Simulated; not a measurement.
# Screening in Sr2GaSbO6 (I4/m), part 2 of 2

Aim: the electronic dielectric constant of Sr2GaSbO6 (I4/m) by perturbation theory, a sum over states and the RPA step of G0W0.

Linear response on LDA, plane waves, PAW. Known limits of the many-body steps: not at the basis limit; no spin-orbit coupling.

So far. Step 2 (Response to a homogeneous field): One over ε∞ averages 0.21, somewhat under the quarter of exact exchange in PBE0. Step 3 (Independent-particle spectrum): The sum gives ε∞ = 4.95 and 4.93 without local fields.

## 3. Independent-particle spectrum (continued)

Level of this step: independent-particle optics on LDA, plane waves, PAW; PAW set soft_1.

The ε₂ has structure finer than the step of the table below, so its rows give means over 1 eV, whole bins alone (the curve runs from 0 to 25 eV). Peaks (eV: height): xx=yy 7.9: 5.81, 12.9: 3.74, 17.3: 2.09, 22.3: 3.18; zz 7.6: 6.50, 12.8: 3.59, 22.1: 3.32.

Independent particles, no local fields, Gaussian width 0.2 eV. The ε₂ by photon energy; means over each step:

```tsv
photon energy (eV)	xx=yy	zz
1	6.8e-4	0.00232
2	0.897	0.775
3	1.60	1.40
4	1.58	1.41
5	1.37	1.25
6	2.13	2.48
7	4.18	4.87
8	5.62	6.02
9	5.37	4.97
10	3.41	3.02
11	2.75	2.76
12	2.07	2.66
13	3.15	3.09
14	1.56	1.69
15	1.31	1.41
16	1.55	1.61
17	1.83	1.76
18	1.37	1.32
19	1.12	1.11
20	1.26	1.06
21	2.13	1.40
22	2.78	2.77
23	2.38	2.69
24	1.27	1.56
```

The loss function has structure finer than the step of the table below, so its rows give means over 1 eV, whole bins alone (the curve runs from 0 to 25 eV). Peaks (eV: height): xx=yy 11.7: 0.454, 14.3: 0.787, 18.0: 0.749, 24.3: 0.761; zz 14.4: 0.729, 16.1: 0.545, 18.3: 0.723, 24.3: 0.690.

Independent particles, no local fields, Gaussian width 0.2 eV. Table of loss function by photon energy; means over each step:

```tsv
photon energy (eV)	xx=yy	zz
1	2.3e-5	8.4e-5
2	0.0263	0.0235
3	0.0606	0.0530
4	0.0660	0.0558
5	0.0553	0.0452
6	0.0589	0.0563
7	0.0802	0.0777
8	0.129	0.139
9	0.175	0.197
10	0.293	0.321
11	0.350	0.321
12	0.379	0.315
13	0.299	0.322
14	0.645	0.600
15	0.548	0.559
16	0.455	0.513
17	0.426	0.476
18	0.658	0.685
19	0.532	0.596
20	0.352	0.487
21	0.302	0.306
22	0.327	0.276
23	0.375	0.358
24	0.676	0.556
```

Independent particles, no local fields, Gaussian width 0.2 eV. ε₁ against photon energy:

```tsv
photon energy (eV)	xx=yy	zz
0	4.90	4.87
1	5.08	5.04
2	6.04	5.95
3	4.84	4.91
4	4.66	4.84
5	4.77	5.05
6	5.64	6.38
7	5.95	6.46
8	3.37	2.51
9	1.45	0.818
10	0.322	0.539
11	0.637	1.05
12	1.01	1.24
13	0.278	-0.104
14	-0.0698	-0.107
15	0.871	0.813
16	0.988	0.642
17	1.10	0.918
18	0.366	0.404
19	0.927	0.866
20	1.46	1.03
21	1.71	1.64
22	1.08	1.59
23	-0.798	-0.473
24	-0.531	-0.806
25	-0.719	-1.03
```

## 4. RPA screening from the G0W0 run

G0W0 replaces the xc potential by the self-energy, built once from these orbitals. Only a window of levels is corrected, while the sums run over the empty bands that the input names. This step takes PAW set soft_1 files.

This step: G0W0 on LDA, plane waves, PAW; PAW set soft_1.

input.yaml reads:

```yaml
crystal:
  lattice:
    - [-2.797294, 2.797294, 4.052986]
    - [2.797294, -2.797294, 4.052986]
    - [2.797294, 2.797294, -4.052986]
  atoms:
    - { symbol: Sr, position: [0.75, 0.25, 0.5] }
    - { symbol: Sr, position: [0.25, 0.75, 0.5] }
    - { symbol: Ga, position: [0.0, 0.0, 0.0] }
    - { symbol: Sb, position: [0.5, 0.5, 0.0] }
    - { symbol: O, position: [0.791948, 0.708613, 0.500561] }
    - { symbol: O, position: [0.291387, 0.791948, 0.083335] }
    - { symbol: O, position: [0.708613, 0.208052, 0.916665] }
    - { symbol: O, position: [0.208052, 0.291387, 0.499439] }
    - { symbol: O, position: [0.747908, 0.747908, 0.0] }
    - { symbol: O, position: [0.252092, 0.252092, 0.0] }
kpoints:
  mp_grid: { grid: [4, 4, 4] }
hamiltonian:
  xc: lda
  pseudopotentials: { kind: paw, paw: { folder: soft_1 }, xc_functional: pbe }
scf:
  occupations: { method: fixed }
gw:
  n_empty_bands: 582
  ecut_chi: 160.0
  qp_bands: [v3, c3]
  qp_kpoints: band_edges
  screening: { model: contour_deformation }
```

Started as:

```bash
$ dft run input.yaml --threads 2 --pin off --max-ram 92160MiB --backend cuda --events-out ev --progress --plain --runs-dir out --devices 1 --max-vram 13GiB
```

Numbers of over 12 decimals in the logs are rounded to 6 here.

The program printed:

```text
GPUs: using 1 of 1 available (devices: 1).
[...]
GPU FFT provider: cuFFT
GPU libraries: cuBLAS 13.8.2, cuFFT 12.4.0, cuSOLVER 12.3.4
Crystal: 10 atoms, lattice volume = 126.856 Å³
Basis set: ecut = 420 eV, 2469 PW (Γ)
Bands: 52, of which v1, the nominal top of the filled ones, is band 42 counted from 1 (41 counted from 0)
Symmetry: 8 space group operations
[...]
k-points: 14 of 64
[...]
13    41      8.1095   -25.4937     4.6800   -20.1399  0.7324     7.4220     7.4357  root
    13    42      8.9026   -26.3537     4.6399   -21.0659  0.7390     8.2449     8.2548  root
    13    43     13.4382   -16.7043    -4.1817   -22.1778  0.7704    14.7643    14.7299  root
    13    44     15.7790    -8.4941    -4.5245   -14.2535  0.8092    17.0462    17.0138  root
    13    45     15.8672    -8.8554    -4.5930   -14.6548  0.8098    17.1142    17.0735  root ?
[key lines of the parts left out:]
SCF converged after 10 iterations
Free energy (F): -20271.193743 eV
Fermi energy:    8.937302 eV
```

It took 44 s on 1 × NVIDIA H100 80GB HBM3 (shared by 6 runs) with 2 threads of AMD EPYC 7R13 (Zen 3), shared host; peak memory 2.6 GiB; 71 s of CPU time.

Numbers from this step:

| Property | Result |
| --- | --- |
| bands summed | 624 |
| RPA ε∞ on this mesh (eigenvalues) | 4.664, 4.676, 4.676 |
| plane waves in the screening matrix | 577 |
| G0W0 gap on the mesh | 2.712 eV |
| k of the valence top | -0.5, -0.5, -0.5 |
| k of the conduction bottom | 0, 0, 0 |
| starting gap on the mesh | 1.208 eV |
| least direct G0W0 gap on the computed points | 2.716 eV |

The gap on the mesh goes from 1.21 eV to 2.71 eV, a correction of +1.50 eV, though a band edge has moved to another state.

Mean over the mesh in bins of 0.25 1/Å. Static inverse dielectric function, diagonal against length of q+G:

```tsv
length of q+G (Å⁻¹)	static inverse dielectric function, diagonal
0.34	0.249
0.50	0.275
0.76	0.332
0.99	0.386
1.23	0.444
1.49	0.504
1.75	0.561
2.01	0.613
2.26	0.660
2.51	0.703
2.75	0.741
3.01	0.776
3.25	0.804
3.50	0.829
3.75	0.851
3.99	0.869
4.25	0.886
4.50	0.901
4.76	0.914
5.00	0.926
5.25	0.937
5.50	0.947
5.75	0.956
6.00	0.963
6.25	0.969
6.43	0.973
```

## 5. The values together

Times are wall times on 1 × NVIDIA H100 80GB HBM3 (shared by 6 runs) with 2 threads of AMD EPYC 7R13 (Zen 3), shared host, good to a factor of about two.

```tsv
method	mesh	ε∞, low	middle	high	mean	time
perturbation theory (local fields and xc kernel)	6×6×6 (response on 216 points)	4.72	4.72	4.73	4.73	2.2 min
sum over states (no local fields)	6×6×6	4.93	4.95	4.95	4.95	45 s
RPA with local fields, on the GW mesh	4×4×4	4.66	4.68	4.68	4.67	44 s
```

## 6. What came out

| Property | Result |
| --- | --- |
| perturbation theory (local fields and xc kernel) | 4.72, 4.72, 4.73 |
| sum over states (no local fields) | 4.93, 4.95, 4.95 |
| RPA with local fields, on the GW mesh | 4.66, 4.68, 4.68 |

Mean Born effective charge: Sr1 2.54, Ga3 3.88, Sb4 4.67, O5 -2.26, O9 -2.28 e. Distinct peaks of the ε₂ (xx=yy) stand at 7.9, 12.9, 17.3 and 22.3 eV; the one at 7.9 eV is strongest. Distinct peaks of the loss function (xx=yy) stand at 11.7, 14.3, 18.0 and 24.3 eV; the one at 14.3 eV is strongest. The sum without local fields gives 4.95 in the mean against 4.73 by perturbation theory; local fields lower ε∞ and the xc kernel gives part of it back, though the sum also carries the error of its own mesh. The RPA values on the 4×4×4 mesh average 0.99 times those of perturbation theory (means 4.67 and 4.73). Without the xc kernel RPA should lie a little lower, and the mean does, by little. LDA usually puts the gap too low, which tends to raise ε∞. Ions are clamped, so the lattice part of the static constant is not in these numbers.

[Paths, hosts, dates, memory and timing lines, banners, echoed tables and standing remarks are left out of the program output.]

[Logs are printed without paths, hosts, clocks, repeated set-up lines and the standing remarks that a program may print on its own settings, such as how far it seeks lower states.]

[Runs of the session that timed out or met a known fault of the program may be left out.]

[Cells called generated may have been cut or substituted from an entry of the Crystallography Open Database or the Materials Project.]

[Hosts, paths, dates, database ids (printed as entryN), source tags and the programs' standing remarks are cut or masked in the printed files.]
